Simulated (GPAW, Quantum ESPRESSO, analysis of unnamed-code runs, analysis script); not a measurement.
## AlP (F-43m):B_Al, transition levels from a 54-atom cell (Quantum ESPRESSO)

The cell holds 54 atoms: 26 Al, 27 P and 1 B. Its edges and angles: a = 11.598 Å, b = 11.598 Å, c = 11.598 Å, α = 60.0°, β = 60.0°, γ = 60.0°. It derives from AlP (space group F-43m). Nearest the centre at fractional (0.333, 0.667, 0.667): B35 at 0.01 Å, P36 at 2.06 Å, P30 at 2.08 Å, P34 at 2.08 Å, P18 at 2.09 Å, Al31 at 3.80 Å, Al51 at 3.80 Å, Al47 at 3.80 Å. The cell carries charge +1.

* method: Quantum ESPRESSO plane-wave DFT, PBEsol, GBRV 1.5 PBEsol potentials; relaxation of all atoms of a defect supercell at fixed charge in a uniform background (and 4 further levels or steps)
* program: Quantum ESPRESSO 7.5 and analysis script
* settings of one run: k points one point (1/4, 1/4, 1/4), cutoff 544.228 eV, 112 bands, valence P: 5.0, Al: 3.0, B: 3.0 e, potential kinds P: us, Al: us, B: us, pp set GBRV 1.5 PBEsol, ecut scale 0.9, cell from relaxed with Quantum ESPRESSO at this level in an earlier run
* cost: 7 runs, 1.7 h in all on 4 MPI ranks of Arm Neoverse V1, shared host (the runs of this entry)
* notes: The cell carries charge +1 in a uniform background. The program’s warnings: negative rho. Of the steps between neighbouring charges, (0/−1) (1.82 eV) lies outside the gap. Where such a step puts a carrier into a host band, it costs more at these k-points than at the band edge (no band-filling term is applied), and its value means little; where the carrier stays bound, the too small gap or a large relaxation puts the step outside. Limits: PBEsol makes the gap too small and tends to spread out bound carriers; force components of up to 0.18 eV/Å remain in a run at the final settings.
* gap of the host: 1.45 eV
* formation energy at charge 0, Fermi level at the valence top, the exchanged atoms from their elements: 1.78 eV

With Quantum ESPRESSO, B_Al has no stable level inside the gap between charges −1 and 0 (the lowest state changes at (0/−1) 1.82 eV), in a gap of 1.45 eV. The largest correction, 0.131 eV at charge −1, is 0.186 eV from the point charge and -0.055 eV from the shift.

[Hosts, paths, dates, database ids (printed as entryN), source tags and the programs' standing remarks are cut or masked in the printed files.]
